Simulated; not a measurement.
**How HfN (Fm-3m) expands on warming**

How much does HfN expand with temperature?

Calculated with an electronic-structure code; DFT PBEsol, scalar-relativistic, plane waves, PAW; PAW set soft_1.

Most raw output is cut from this account.

The database entry behind the starting cell differs from later determinations by our own check (about 0.3 % short), so it need not match the best structure at ambient conditions.

## 1. Starting point

It takes space group Fm-3m (No. 225, cubic). The conventional cell has a = 4.512 Å, b = 4.512 Å, c = 4.512 Å, α = 90.00°, β = 90.00°, γ = 90.00°. Nearest to Hf lie 6 N at 2.26 Å. Nearest to N lie 6 Hf at 2.26 Å. Farther neighbours and most contacts between anions are not listed.

As a file:

```cif
data_structure
_symmetry_space_group_name_H-M 'P 1'
_symmetry_Int_Tables_number 1
_cell_length_a 3.1905
_cell_length_b 3.1905
_cell_length_c 3.1905
_cell_angle_alpha 60.000
_cell_angle_beta 60.000
_cell_angle_gamma 60.000
_cell_volume 22.96
loop_
_atom_site_label
_atom_site_type_symbol
_atom_site_fract_x
_atom_site_fract_y
_atom_site_fract_z
_atom_site_occupancy
Hf1 Hf 0.00000 0.00000 0.00000 1
N2 N 0.50000 0.50000 0.50000 1
```

## 2. A first coarse run

Before spending time, one coarse run tells the gap and the pressure of the starting cell.

File input.yaml:

```yaml
crystal:
  lattice:
    - [0.0, 2.256, 2.256]
    - [2.256, 0.0, 2.256]
    - [2.256, 2.256, 0.0]
  atoms:
    - { symbol: Hf, position: [0.0, 0.0, 0.0] }
    - { symbol: "N", position: [0.5, 0.5, 0.5] }
kpoints:
  mp_grid: { grid: [8, 8, 8] }
hamiltonian:
  xc: pbesol
  pseudopotentials: { kind: paw, paw: { folder: soft_1 }, xc_functional: pbe }
scf:
  occupations: { method: gaussian, width: 0.1 }
  lower_state_search: "off"
output:
  forces: true
  stress: true
  eigenvalues: true
```

Launch:

```bash
$ dft run input.yaml --threads 8 --pin off --max-ram 16384MiB --backend cpu --events-out ev --progress --plain --runs-dir out
```

It took 0.43 s on 8 threads of Arm Neoverse V2, shared host; peak memory 0.29 GiB.

This run has no spin polarisation although its electron count is odd.

Numbers from this step:

```yaml
pressure: -1.648 GPa
volume_per_atom: 11.48 Å³/atom
gap_on_the_k_mesh: 0 eV
```

The start is under -1.6 GPa at this level and looks like a metal on this mesh.

## 3. Finding the static equilibrium

The vibrations must be taken about the equilibrium of this functional, not about the starting cell, so the structure is relaxed.

input.yaml, as its differences from that of step 2:

```diff
@@ -9,3 +9,3 @@
 kpoints:
-  mp_grid: { grid: [8, 8, 8] }
+  mp_grid: { grid: [16, 16, 16] }
 hamiltonian:
@@ -20 +20,10 @@
   eigenvalues: true
+  write_density: true
+  write_potential: true
+  elf: true
+  volumetric_format: npy
+relax:
+  adjacent_minimum: "off"
+  f_tol: 0.005
+  max_steps: 80
+  cell: { stress_tol: 0.05 }
```

Elapsed: 2.9 s, on 8 threads; peak memory 0.39 GiB.

The steps of the relaxation:

```csv
step,energy less that of the first step (eV),largest force component (eV/Å),pressure (GPa),volume (Å³)
1,0.0000,0.0000,-1.91,22.96
2,-0.0012,0.0000,1.02,22.73
3,-0.0013,0.0000,-0.01,22.81
4*,-0.0009,0.0000,-0.03,22.81
```

Relaxation steps marked * repeat the geometry before them on a plane-wave basis chosen anew for their cell, so energy and pressure can jump there.

Forces are held to the 48 operations that the run works with; a distortion that breaks them can't arise in this run.

```csv
"conventional cell, symmetrised",before,after,change
a (Å),4.512,4.502,-0.2 %
b (Å),4.512,4.502,-0.2 %
c (Å),4.512,4.502,-0.2 %
volume (Å³/atom),11.48,11.41,-0.7 %
```

The relaxed structure:

```cif
data_structure
_symmetry_space_group_name_H-M 'P 1'
_symmetry_Int_Tables_number 1
_cell_length_a 3.1833
_cell_length_b 3.1833
_cell_length_c 3.1833
_cell_angle_alpha 60.000
_cell_angle_beta 60.000
_cell_angle_gamma 60.000
_cell_volume 22.81
loop_
_atom_site_label
_atom_site_type_symbol
_atom_site_fract_x
_atom_site_fract_y
_atom_site_fract_z
_atom_site_occupancy
Hf1 Hf 0.00000 0.00000 0.00000 1
N2 N 0.50000 0.50000 0.50000 1
```

This step gave:

| Item | Value |
| --- | --- |
| pressure | -0.03134 GPa |
| volume per atom | 11.41 Å³/atom |

Valence density in the ac plane of the conventional cell at fractional y = 0.000, with atoms of Hf and N within 0.2 Å of it. It is the smooth field of the valence electrons, not physical close to the nuclei.

Ten steps, logarithmic in the rise over the least value, from '0' (0 e/Å³) to '9' (50 e/Å³), each cell a mean:
```
97311244320158
64100123210135
21000011100011
10000011000000
21000134210012
33101478620123
43212699841134
43201589731124
32101356410012
11000112100001
10000001000001
42100122100013
86201233310147
98411344321269
```
Columns run along a (4.5 Å), rows up along c (4.5 Å), edges of the conventional cell, whose origin can differ from the input's. Atoms in or near the plane, at fractional coordinates: Hf at (0.00, 0.00), Hf at (0.50, 0.50), N at (0.50, 0.00), N at (0.00, 0.50).

ELF in the ac plane of the conventional cell at fractional y = 0.000, with atoms of Hf and N within 0.2 Å of it. It is the smooth field of the valence electrons, not physical close to the nuclei.

Ten even steps from '_' (0.13) to '@' (0.85), each cell a mean:
```
@@@@++__++%%++--##%%::::%%@@
%%##--__==%%%%%%@@##....++%%
--..____::==++++++--____..::
::....________..________..::
%%##++..__--++**==..__--##%%
**%%##....##@@@@%%==__++@@##
__**%%::--%%@@@@@@**..++%%--
--##%%::::%%@@@@@@++__++%%++
%%@@##....++%%%%##--__==%%%%
++++--____..::--..____::==++
..________..::::....________
**==..__--##%%%%##++..__--++
@@%%==__++@@##**%%##....##@@
@@@@**..++%%--__**%%::--%%@@
```
Columns run along a (4.5 Å), rows up along c (4.5 Å), edges of the conventional cell, whose origin can differ from the input's. Atoms in or near the plane, at fractional coordinates: Hf at (0.00, 0.00), Hf at (0.50, 0.50), N at (0.50, 0.00), N at (0.00, 0.50).

Electrostatic potential energy in the ac plane of the conventional cell at fractional y = 0.000, with atoms of Hf and N within 0.2 Å of it. With pseudopotentials it is smooth inside the atoms' cores, unlike the true potential.

Ten even steps from '0' (-29 eV) to '9' (20 eV), each cell a mean:
```
53479500289634
33689854799743
56899999999976
89999877899999
79998644579998
14996334358972
01785356447940
02896345347950
47997433368985
99999765689999
78999998999987
45799987999864
43589721499633
64479400178535
```
Columns run along a (4.5 Å; values clipped at the 3rd and 97th percentile), rows up along c (4.5 Å), edges of the conventional cell, whose origin can differ from the input's. Atoms in or near the plane, at fractional coordinates: Hf at (0.00, 0.00), Hf at (0.50, 0.50), N at (0.50, 0.00), N at (0.00, 0.50).

The relaxation ends with a pressure of -0.03 GPa.

## 4. Relaxing to small residual forces and stress

The relaxation is repeated with tighter thresholds on force and stress, since phonons are sensitive to what is left; a change of mesh or smearing in the input moves the cell too.

input.yaml, the sections that differ from step 3:

```yaml
crystal:
  lattice:
    - [0.0, 2.2509464464, 2.2509464464]
    - [2.2509464464, 0.0, 2.2509464464]
    - [2.2509464464, 2.2509464464, 0.0]
  atoms:
    - { symbol: Hf, position: [0.0, 0.0, 0.0] }
    - { symbol: "N", position: [0.5, 0.5, 0.5] }
scf:
  occupations: { method: methfessel_paxton, width: 0.2 }
  lower_state_search: "off"
relax:
  adjacent_minimum: "off"
  f_tol: 0.001
  max_steps: 60
  cell: { stress_tol: 0.01 }
# kpoints, hamiltonian, output: as in step 3
```

It took 2.5 s on 8 threads; peak memory 0.39 GiB.

Little changed from the start: no atom moved by 0.005 Å and no cell edge by 0.1 %.

Numbers from this step:

| Quantity | Value |
| --- | --- |
| pressure | -6.99e-4 GPa |
| volume per atom | 11.40 Å³/atom |

ELF in the ac plane of the conventional cell at fractional y = 0.000, with atoms of Hf and N within 0.2 Å of it. It is the smooth field of the valence electrons, not physical close to the nuclei.

Ten even steps from '0' (0.13) to '9' (0.85), each cell a mean:
```
99505853782289
87304888971158
31002455530012
21100001000012
87510356410378
68711799840597
06823899961583
37822899950585
89711588730488
55300123100245
10000122110000
64103788751035
98405976871179
99615830682389
```
Columns run along a (4.5 Å), rows up along c (4.5 Å), edges of the conventional cell, whose origin can differ from the input's. Atoms in or near the plane, at fractional coordinates: Hf at (0.00, 0.00), Hf at (0.50, 0.50), N at (0.50, 0.00), N at (0.00, 0.50).

Electrostatic potential energy in the ac plane of the conventional cell at fractional y = 0.000, with atoms of Hf and N within 0.2 Å of it. With pseudopotentials it is smooth inside the atoms' cores, unlike the true potential.

Ten even steps from '_' (-29 eV) to '@' (20 eV), each cell a mean:
```
++--==##@@++____::%%@@**--==
----**%%@@%%++==##@@@@##==--
++**%%@@@@@@@@@@@@@@@@@@##**
%%@@@@@@@@%%####%%@@@@@@@@@@
##@@@@@@%%**====++##@@@@@@%%
..==@@@@**----==--++%%@@##::
__..##%%++--++**====##@@==__
__::%%@@**--==++--==##@@++__
==##@@@@##==------**%%@@%%++
@@@@@@@@@@##**++**%%@@@@@@@@
##%%@@@@@@@@@@%%@@@@@@@@%%##
==++##@@@@@@%%##@@@@@@%%**==
==--++%%@@##::..==@@@@**----
**====##@@==____..##%%++--++
```
Columns run along a (4.5 Å; values clipped at the 3rd and 97th percentile), rows up along c (4.5 Å), edges of the conventional cell, whose origin can differ from the input's. Atoms in or near the plane, at fractional coordinates: Hf at (0.00, 0.00), Hf at (0.50, 0.50), N at (0.50, 0.00), N at (0.00, 0.50).

Valence density in the ac plane of the conventional cell at fractional y = 0.000, with atoms of Hf and N within 0.2 Å of it. It is the smooth field of the valence electrons, not physical close to the nuclei.

Ten steps, logarithmic in the rise over the least value, from '0' (0 e/Å³) to '9' (50 e/Å³), each cell a mean:
```
97311244320158
64100123210135
21000011100011
10000011000000
21000134210012
33101478620123
43212699841134
43201589731124
32101356410012
11000112100001
10000001000001
42100122100013
86201233310147
98411344321269
```
Columns run along a (4.5 Å), rows up along c (4.5 Å), edges of the conventional cell, whose origin can differ from the input's. Atoms in or near the plane, at fractional coordinates: Hf at (0.00, 0.00), Hf at (0.50, 0.50), N at (0.50, 0.00), N at (0.00, 0.50).

The residual pressure is -7.0e-4 GPa, small enough for phonons.

## 5. Phonons on strained cells

The study relaxes the crystal at several strains, solves the phonons on some of them and minimises the free energy at each temperature (static energy, vibrations, the electrons in a metal, and PV under a set pressure); the q-mesh sets how far the force constants reach.

input.yaml, the sections that differ from step 4:

```yaml
crystal:
  lattice:
    - [0.0, 2.2508145461, 2.2508145461]
    - [2.2508145461, 0.0, 2.2508145461]
    - [2.2508145461, 2.2508145461, 0.0]
  atoms:
    - { symbol: Hf, position: [0.0, 0.0, 0.0] }
    - { symbol: "N", position: [0.5, 0.5, 0.5] }
output:
  eigenvalues: true
phonons:
  method: dfpt
  qmesh: [4, 4, 4]
  temperatures: { t_max: 1200.0, t_step: 50 }
  thermal_expansion: {}
# kpoints, hamiltonian, scf: as in step 4
# relax: removed
```

The job ended after 23 min (8 threads; peak memory 5.6 GiB).

This step gave:

```
pressure                                         : -0.05050 GPa
volume expansion coefficient at 298 K            : 19.63 1e-6/K
C_P at 298 K                                     : 20.25 J/mol-atom/K
entropy at 298 K                                 : 22.88 J/mol-atom/K
isothermal bulk modulus at 298 K                 : 273.0 GPa
Grüneisen parameter at 298 K                     : 1.853
volume at 298 K                                  : 11.50 Å³/atom
principal linear expansion coefficients at 298 K : 6.543, 6.543, 6.543 1e-6/K
```

Strained cells of the study; zero-point energy where phonons were solved; the pressures are stresses at a fixed cutoff and can carry an offset from the finite basis. Expansion cells, by row:

```csv
cell,|a| (Å),|b| (Å),|c| (Å),V (Å³/atom),E - E_lowest (meV/atom),"pressure, compression positive (GPa)",gap (eV),zero-point energy (meV/atom)
1,3.183,3.183,3.183,11.4,0,-0.073,-,-
2,3.209,3.209,3.209,11.68,5.765,-6.529,-,-
3,3.158,3.158,3.158,11.13,5.801,7.077,-,-
4,3.183,3.183,3.183,11.4,0,-0.084,-,60.15
5,3.199,3.199,3.199,11.58,2.305,-4.202,-,58.5
6,3.213,3.213,3.213,11.73,7.92,-7.592,-,57.05
7,3.228,3.228,3.228,11.89,17.54,-11.01,-,55.51
8,3.152,3.152,3.152,11.07,9.138,8.981,-,-
9,3.167,3.167,3.167,11.23,2.226,4.306,-,-
10,3.251,3.251,3.251,12.15,38.71,-15.75,-,-
```

Quasi-harmonic; a, b, c are the run's own cell vectors. Expansion, by row:

```csv
T (K),a (Å),b (Å),c (Å),alpha (deg),beta (deg),gamma (deg),cell volume (Å³/cell),alpha_a (1e-6/K),alpha_b (1e-6/K),alpha_c (1e-6/K),alpha_V (1e-6/K),C_P (J/mol-atom/K),C_V (J/mol-atom/K),S (J/mol-atom/K),B_T (GPa),B_S (GPa),Grueneisen,extrapolation,fit error (1e-6/K)
0,3.189,3.189,3.189,60,60,60,22.93,0,0,0,0,0,0,0,279.6,279.6,-,0,0
50,3.189,3.189,3.189,60,60,60,22.93,1.41,1.41,1.41,4.23,4.384,4.382,1.654,279.4,279.5,1.86,0,0
100,3.189,3.189,3.189,60,60,60,22.94,3.12,3.12,3.12,9.37,9.818,9.802,6.602,278.6,279.1,1.839,0,0
150,3.19,3.19,3.19,60,60,60,22.95,4.26,4.26,4.26,12.79,13.37,13.33,11.27,277.5,278.5,1.84,0,0
200,3.191,3.191,3.191,60,60,60,22.97,5.24,5.24,5.24,15.71,16.36,16.27,15.55,276.1,277.7,1.845,0,0
250,3.191,3.191,3.191,60,60,60,22.99,6,6,6,17.99,18.64,18.49,19.45,274.6,276.9,1.849,0,0
298.1,3.192,3.192,3.192,60,60,60,23.01,6.54,6.54,6.54,19.63,20.25,20.04,22.88,273,275.9,1.853,0,0
300,3.192,3.192,3.192,60,60,60,23.01,6.56,6.56,6.56,19.68,20.31,20.09,23.01,272.9,275.9,1.853,0,0
350,3.194,3.194,3.194,60,60,60,23.03,6.99,6.99,6.99,20.97,21.53,21.24,26.24,271.2,274.9,1.856,0,0
400,3.195,3.195,3.195,60,60,60,23.06,7.32,7.32,7.32,21.96,22.44,22.08,29.17,269.4,273.8,1.86,0,0
450,3.196,3.196,3.196,60,60,60,23.08,7.59,7.59,7.59,22.77,23.15,22.71,31.86,267.6,272.7,1.864,0,0
500,3.197,3.197,3.197,60,60,60,23.11,7.81,7.81,7.81,23.43,23.71,23.2,34.33,265.7,271.5,1.868,0,0.01
550,3.198,3.198,3.198,60,60,60,23.14,8,8,8,24.01,24.16,23.58,36.61,263.9,270.4,1.872,0,0.01
600,3.2,3.2,3.2,60,60,60,23.16,8.17,8.17,8.17,24.52,24.54,23.88,38.73,261.9,269.2,1.876,0,0.01
650,3.201,3.201,3.201,60,60,60,23.19,8.33,8.33,8.33,24.98,24.87,24.13,40.71,260,268,1.88,0,0.01
700,3.202,3.202,3.202,60,60,60,23.22,8.47,8.47,8.47,25.41,25.16,24.34,42.56,258.1,266.7,1.884,0,0.01
750,3.204,3.204,3.204,60,60,60,23.25,8.61,8.61,8.61,25.82,25.42,24.52,44.3,256.1,265.5,1.888,0,0.01
800,3.205,3.205,3.205,60,60,60,23.28,8.74,8.74,8.74,26.21,25.65,24.67,45.95,254.1,264.2,1.893,0,0.01
850,3.207,3.207,3.207,60,60,60,23.31,8.86,8.86,8.86,26.59,25.87,24.8,47.51,252.1,262.9,1.897,0,0.01
900,3.208,3.208,3.208,60,60,60,23.34,8.99,8.99,8.99,26.96,26.07,24.92,49,250.1,261.6,1.902,0,0.01
950,3.209,3.209,3.209,60,60,60,23.38,9.11,9.11,9.11,27.33,26.27,25.03,50.41,248,260.3,1.906,0,0.01
1000,3.211,3.211,3.211,60,60,60,23.41,9.23,9.23,9.23,27.69,26.45,25.12,51.77,246,259,1.911,0,0.01
1050,3.212,3.212,3.212,60,60,60,23.44,9.35,9.35,9.35,28.06,26.63,25.21,53.06,243.9,257.6,1.916,0,0.01
1100,3.214,3.214,3.214,60,60,60,23.47,9.48,9.48,9.48,28.43,26.81,25.29,54.3,241.8,256.3,1.921,0,0.01
1150,3.215,3.215,3.215,60,60,60,23.51,9.6,9.6,9.6,28.8,26.98,25.37,55.5,239.6,254.9,1.926,0,0.01
1200,3.217,3.217,3.217,60,60,60,23.54,9.73,9.73,9.73,29.18,27.16,25.44,56.65,237.5,253.5,1.931,0,0.01
```

Table of expansion coefficient by temperature; values in 1e-6/K:

```csv
temperature (K),volume,principal 1
0,0,0
50,4.23,1.41
100,9.37,3.12
150,12.8,4.26
200,15.7,5.24
250,18.0,6
298,19.6,6.54
300,19.7,6.56
350,21.0,6.99
400,22.0,7.32
450,22.8,7.59
500,23.4,7.81
550,24.0,8
600,24.5,8.17
650,25.0,8.33
700,25.4,8.47
750,25.8,8.61
800,26.2,8.74
850,26.6,8.86
900,27.0,8.99
950,27.3,9.11
1000,27.7,9.23
1050,28.1,9.35
1100,28.4,9.48
1150,28.8,9.6
1200,29.2,9.73
```

At 298 K the volume expansion is 19.6 × 10⁻⁶/K and B_T is 273 GPa. The program raised the cutoff to 487.2 eV by itself: with no cutoff typed, the study takes about 1.16 times the default for its relaxations and scales it with the volume for the phonons.

## 6. Outcome

| Property | Result |
| --- | --- |
| settings of these figures | PBEsol, 487.2 eV, k 16×16×16, q 4×4×4 |
| volume expansion coefficient at 298 K | 19.63 1e-6/K |
| C_P at 298 K | 20.25 J/mol-atom/K |
| entropy at 298 K | 22.88 J/mol-atom/K |
| isothermal bulk modulus at 298 K | 273.0 GPa |
| Grüneisen parameter at 298 K | 1.853 |
| volume at 298 K | 11.50 Å³/atom |
| principal linear expansion coefficients at 298 K | 6.543, 6.543, 6.543 1e-6/K |

Near room temperature HfN expands by 19.6 × 10⁻⁶/K in volume by PBEsol, with C_P = 20.3 J/(mol K) per mole of atoms and B_T = 273 GPa. C_P at room temperature is 81 % of the classical 3R an atom, so the stiffest modes are still partly frozen out. In this metal the study includes the electrons' free energy, which adds a term that grows with temperature, so the heat capacities need not level off at 3R. The PAW files were made for PBE and are used here under another functional, for which the program regenerates the frozen cores. The cell has an odd number of electrons and the run has no spin polarisation, so it is forced to be a metal; the real compound may order or distort.

[Logs are printed without paths, hosts, clocks, repeated set-up lines and the standing remarks that a program may print on its own settings, such as how far it seeks lower states.]

[Hosts, paths, dates, database ids (printed as entryN), source tags and the programs' standing remarks are cut or masked in the printed files.]

[A step with changed settings may run another functional than the one named; its input shows which.]

[Pressures of single members of a volume series are the stress at the run's cutoff; with an incomplete basis they can lie off −dE/dV of the same runs, and they are not shown converged.]
